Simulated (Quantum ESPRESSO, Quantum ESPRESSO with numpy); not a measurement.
# Band extrema and thermoelectric coefficients of KF (Carobbiite), part 4 of 4

How do electrons and holes move in KF (Carobbiite)? Find the band edges, their curvature and the transport coefficients against doping.

Quantum ESPRESSO 7.5; DFT PBEsol, scalar-relativistic, plane waves, PseudoDojo norm-conserving pseudopotentials.

So far, gap on the ground-state mesh (eV): step 2 (a first look on a coarse mesh) 6.06.

## (6) Transport from the interpolated bands

Boltzmann transport with one relaxation time: doping only moves the chemical potential, and τ drops out of the Seebeck and Hall coefficients.

This step: DFT PBEsol, scalar-relativistic, plane waves, PseudoDojo norm-conserving pseudopotentials (Quantum ESPRESSO with numpy post-processing).

This step gave:

| Quantity | Value |
| --- | --- |
| hole density-of-states mass at 300 K | 19.9 m_e, all valleys |
| electron density-of-states mass at 300 K | 0.548 m_e, all valleys; rough where light |
| gap used | 6.062 eV |

Rigid bands, constant relaxation time; rows that the mesh does not resolve are left out; x, y and z agree. Transport, by row, the first 40 of 48 rows:

| T (K) | doping (cm^-3, + holes) | mu - E_VBM (eV) | S x (uV/K) | sigma/tau x (1/(Ω m s)) | kappa_e/tau x (W/(m K s)) | S² sigma/tau x (W/(m K² s)) | R_H, B along z (cm³/C) | Lorenz number (1e-8 V²/K²) | conductivity mass (m_e) | minority/majority carriers | mean S with tau ~ 1/DOS (uV/K) |
| --- | --- | --- | --- | --- | --- | --- | --- | --- | --- | --- | --- |
| 300 | -1.00e21 | 6.68 | -17.1 | 4.41e19 | 3.21e14 | 1.30e10 | -0.00624 | 2.43 | 0.639 | 1.30e-112 | -8.6 |
| 300 | -3.00e20 | 6.35 | -37.2 | 1.44e19 | 1.03e14 | 1.99e10 | -0.0208 | 2.38 | 0.587 | 1.60e-106 | -21.8 |
| 300 | -1.00e20 | 6.2 | -74.2 | 4.98e18 | 3.35e13 | 2.74e10 | -0.0624 | 2.24 | 0.566 | 1.50e-103 | -48.6 |
| 300 | -3.00e19 | 6.116 | -142 | 1.52e18 | 9.31e12 | 3.06e10 | -0.208 | 2.04 | 0.556 | 1.30e-101 | -106 |
| 300 | -1.00e19 | 6.071 | -223.1 | 5.10e17 | 2.95e12 | 2.54e10 | -0.625 | 1.93 | 0.553 | 2.30e-100 | -181.5 |
| 300 | -3.00e18 | 6.033 | -321.6 | 1.53e17 | 8.64e11 | 1.59e10 | -2.08 | 1.88 | 0.551 | 3.30e-99 | -277.2 |
| 300 | -1.00e18 | 6.003 | -414.7 | 5.12e16 | 2.86e11 | 8.80e9 | -6.25 | 1.86 | 0.551 | 3.10e-98 | -369.4 |
| 300 | -1.00e17 | 5.943 | -612.4 | 5.12e15 | 2.85e10 | 1.92e9 | -62.4 | 1.85 | 0.55 | 3.20e-96 | -566.7 |
| 300 | 1.00e17 | 0.2588 | 1096 | 5.42e14 | 2.78e9 | 6.50e8 | 38.3 | 1.71 | 5.2 | 3.30e-96 | 1014 |
| 300 | 1.00e18 | 0.1992 | 897.4 | 5.42e15 | 2.78e10 | 4.36e9 | 3.83 | 1.71 | 5.2 | 3.30e-98 | 816.1 |
| 300 | 3.00e18 | 0.1708 | 802.7 | 1.62e16 | 8.33e10 | 1.05e10 | 1.28 | 1.71 | 5.2 | 3.60e-99 | 721.5 |
| 300 | 1.00e19 | 0.1397 | 699 | 5.42e16 | 2.78e11 | 2.65e10 | 0.383 | 1.71 | 5.2 | 3.30e-100 | 617.8 |
| 300 | 3.00e19 | 0.1112 | 604.4 | 1.62e17 | 8.32e11 | 5.93e10 | 0.128 | 1.71 | 5.2 | 3.60e-101 | 523.3 |
| 300 | 1.00e20 | 0.0799 | 501.1 | 5.41e17 | 2.77e12 | 1.36e11 | 0.0383 | 1.71 | 5.21 | 3.20e-102 | 420.2 |
| 300 | 3.00e20 | 0.0509 | 407.4 | 1.62e18 | 8.26e12 | 2.68e11 | 0.0127 | 1.7 | 5.23 | 3.50e-103 | 327.4 |
| 300 | 1.00e21 | 0.0177 | 307 | 5.34e18 | 2.70e13 | 5.03e11 | 0.0038 | 1.68 | 5.28 | 2.90e-104 | 230 |
| 600 | -1.00e21 | 6.676 | -34.4 | 4.39e19 | 6.28e14 | 5.20e10 | -0.00624 | 2.38 | 0.642 | 6.70e-56 | -17.9 |
| 600 | -3.00e20 | 6.343 | -72.5 | 1.43e19 | 1.92e14 | 7.51e10 | -0.0208 | 2.24 | 0.591 | 1.40e-52 | -45.2 |
| 600 | -1.00e20 | 6.185 | -132.4 | 4.93e18 | 6.07e13 | 8.63e10 | -0.0624 | 2.06 | 0.572 | 9.00e-51 | -94.9 |
| 600 | -3.00e19 | 6.082 | -219.8 | 1.50e18 | 1.73e13 | 7.23e10 | -0.208 | 1.93 | 0.565 | 2.20e-49 | -175.8 |
| 600 | -1.00e19 | 6.013 | -309.2 | 5.01e17 | 5.64e12 | 4.79e10 | -0.625 | 1.88 | 0.562 | 2.50e-48 | -262.7 |
| 600 | -3.00e18 | 5.947 | -411 | 1.51e17 | 1.68e12 | 2.54e10 | -2.08 | 1.86 | 0.561 | 3.00e-47 | -363.5 |
| 600 | -1.00e18 | 5.889 | -505.1 | 5.02e16 | 5.58e11 | 1.28e10 | -6.25 | 1.85 | 0.561 | 2.80e-46 | -457.3 |
| 600 | -1.00e17 | 5.769 | -703.3 | 5.02e15 | 5.57e10 | 2.48e9 | -62.5 | 1.85 | 0.561 | 2.80e-44 | -655.4 |
| 600 | 1.00e17 | 0.5841 | 1165 | 4.21e14 | 2.52e9 | 5.71e8 | 41.4 | 0.997 | 6.7 | 2.80e-44 | - |
| 600 | 1.00e18 | 0.465 | 966.7 | 4.21e15 | 2.52e10 | 3.93e9 | 4.14 | 0.997 | 6.7 | 2.80e-46 | 923.8 |
| 600 | 3.00e18 | 0.4082 | 872 | 1.26e16 | 7.55e10 | 9.60e9 | 1.38 | 0.997 | 6.7 | 3.10e-47 | 829.1 |
| 600 | 1.00e19 | 0.346 | 768.3 | 4.21e16 | 2.52e11 | 2.48e10 | 0.414 | 0.997 | 6.7 | 2.80e-48 | 725.4 |
| 600 | 3.00e19 | 0.2891 | 673.6 | 1.26e17 | 7.55e11 | 5.73e10 | 0.138 | 0.997 | 6.7 | 3.10e-49 | 630.8 |
| 600 | 1.00e20 | 0.2267 | 569.9 | 4.20e17 | 2.52e12 | 1.37e11 | 0.0414 | 0.998 | 6.7 | 2.80e-50 | 527.2 |
| 600 | 3.00e20 | 0.1696 | 475.3 | 1.26e18 | 7.53e12 | 2.84e11 | 0.0138 | 0.998 | 6.72 | 3.10e-51 | 433 |
| 600 | 1.00e21 | 0.1061 | 371.8 | 4.17e18 | 2.49e13 | 5.76e11 | 0.00414 | 0.998 | 6.76 | 2.70e-52 | 330.8 |
| 900 | -1.00e21 | 6.67 | -51.3 | 4.37e19 | 9.12e14 | 1.15e11 | -0.00624 | 2.32 | 0.645 | 7.00e-37 | -27.8 |
| 900 | -3.00e20 | 6.33 | -103.7 | 1.42e19 | 2.71e14 | 1.52e11 | -0.0208 | 2.13 | 0.597 | 1.90e-34 | -68.7 |
| 900 | -1.00e20 | 6.158 | -175.5 | 4.86e18 | 8.61e13 | 1.50e11 | -0.0625 | 1.97 | 0.58 | 5.10e-33 | -132.4 |
| 900 | -3.00e19 | 6.031 | -269.6 | 1.47e18 | 2.50e13 | 1.07e11 | -0.208 | 1.88 | 0.574 | 8.70e-32 | -222.3 |
| 900 | -1.00e19 | 5.936 | -361.3 | 4.93e17 | 8.23e12 | 6.43e10 | -0.625 | 1.86 | 0.572 | 8.90e-31 | -312.5 |
| 900 | -3.00e18 | 5.84 | -464 | 1.48e17 | 2.46e12 | 3.19e10 | -2.08 | 1.85 | 0.571 | 1.00e-29 | -414.7 |
| 900 | -1.00e18 | 5.753 | -558.3 | 4.94e16 | 8.18e11 | 1.54e10 | -6.25 | 1.84 | 0.571 | 9.40e-29 | -508.9 |
| 900 | -1.00e17 | 5.574 | -756.6 | 4.94e15 | 8.18e10 | 2.83e9 | -62.5 | 1.84 | 0.571 | 9.50e-27 | -707.1 |

Mean of the diagonal. Table of Seebeck coefficient by p-type doping:

| p-type doping (cm^-3) | 300 K (μV/K) | 600 K (μV/K) | 900 K (μV/K) |
| --- | --- | --- | --- |
| 1.0e17 | 1096 | 1165 | 1190 |
| 1.0e18 | 897 | 967 | 992 |
| 3.0e18 | 803 | 872 | 897 |
| 1.0e19 | 699 | 768 | 794 |
| 3.0e19 | 604 | 674 | 699 |
| 1.0e20 | 501 | 570 | 595 |
| 3.0e20 | 407 | 475 | 500 |
| 1.0e21 | 307 | 372 | 397 |

The density of states has structure finer than the step of the table below, so its rows give means over 0.5 eV, whole bins alone (the curve runs from -1.5 to 7.54 eV). Peaks (eV: height): -0.50: 6.40, -0.22: 16.5.

The density of states by energy, zero at the valence-band maximum; means over each step:

| energy (eV) | density of states (states/eV/cell) |
| --- | --- |
| -1.0 | 0.0768 |
| -0.5 | 6.10 |
| 0.0 | 5.83 |
| 0.5 | 0 |
| 1.0 | 0 |
| 1.5 | 0 |
| 2.0 | 0 |
| 2.5 | 0 |
| 3.0 | 0 |
| 3.5 | 0 |
| 4.0 | 0 |
| 4.5 | 0 |
| 5.0 | 0 |
| 5.5 | 0 |
| 6.0 | 0.0117 |
| 6.5 | 0.0790 |
| 7.0 | 0.137 |

Settings: bands on 22×22×22 points, 2036 star functions (5 a point), sums on 120×120×120; no shift of the gap.

The thermal density-of-states mass of electrons, 0.55 mₑ, agrees with 0.54 mₑ from the curvature and the valley count.

## (7) What came out

```json
{
 "gap": "6.062 eV, direct",
 "valence-band maximum": "Γ",
 "conduction-band minimum": "Γ",
 "electron masses (mₑ)": "0.541, 0.541, 0.541",
 "hole masses along [100], from the top branch down (mₑ)": "15.3, 15.3, 1.04",
 "hole masses along [111], from the top branch down (mₑ)": "4.34, 4.34, 1.57",
 "Seebeck coefficient at 300 K, n-type 1e19 cm⁻³ (x, y, z)": "-223, -223, -223 µV/K",
 "Seebeck coefficient at 300 K, p-type 1e19 cm⁻³ (x, y, z)": "699, 699, 699 µV/K"
}
```

In words: KF (Carobbiite) has a direct gap of 6.06 eV at this level, from Γ to Γ, with conductivity masses of 0.54 mₑ (from the curvature) for electrons and 5.2 mₑ (thermal average) for holes. The conduction valley is nearly isotropic. The valence top is 3-fold degenerate, so holes have several branches whose masses depend on direction. At 1e20 cm⁻³ and 300 K the power factor over τ is larger for holes, by a factor of 5.0; equal relaxation times are assumed, which favours heavy bands. Between 1e17 and 1e18 cm⁻³ the Seebeck coefficient of holes falls by 198 µV/K, the (k/e) ln 10 = 198 µV/K a decade of a non-degenerate gas. Holes this heavy tend to trap themselves as small polarons, for which band transport fails. Holes in wide-gap halides tend to trap themselves and hop, and such crystals are hard to dope, so the p-type rows are formal. Semilocal functionals usually give gaps that are too small, and light masses that are too light along with them. Without spin–orbit coupling the valence top is threefold; the coupling would split off one band and change the heavy-hole masses.

Measured cost of this study's runs, whether or not they are used above (Quantum ESPRESSO's pw.x, PBEsol, KF, 2 atoms, cutoff 84 Ry), all on 8 MPI ranks of Intel Xeon Platinum 8259CL at 2.50GHz (Skylake/Cascade Lake), shared host:

| run | k-mesh | dense mesh | wall time |
| --- | --- | --- | --- |
| SCF | 6×6×6 | – | 3.2 s |
| SCF | 8×8×8 | – | 5.8 s |
| states at fixed density | 22×22×22 | 22×22×22 | 35 s |
| bands at fixed density | – | – | 31 s |

Each time is that of one step. Some steps read the files of earlier runs, which need not all be listed here.

[Launcher and loader lines and one remark on files are left out of these logs.]

[Logs are printed without paths, hosts, clocks, repeated set-up lines and the standing remarks that a program may print on its own settings, such as how far it seeks lower states.]

[Hosts, paths, dates, database ids (printed as entryN), source tags and the programs' standing remarks are cut or masked in the printed files.]
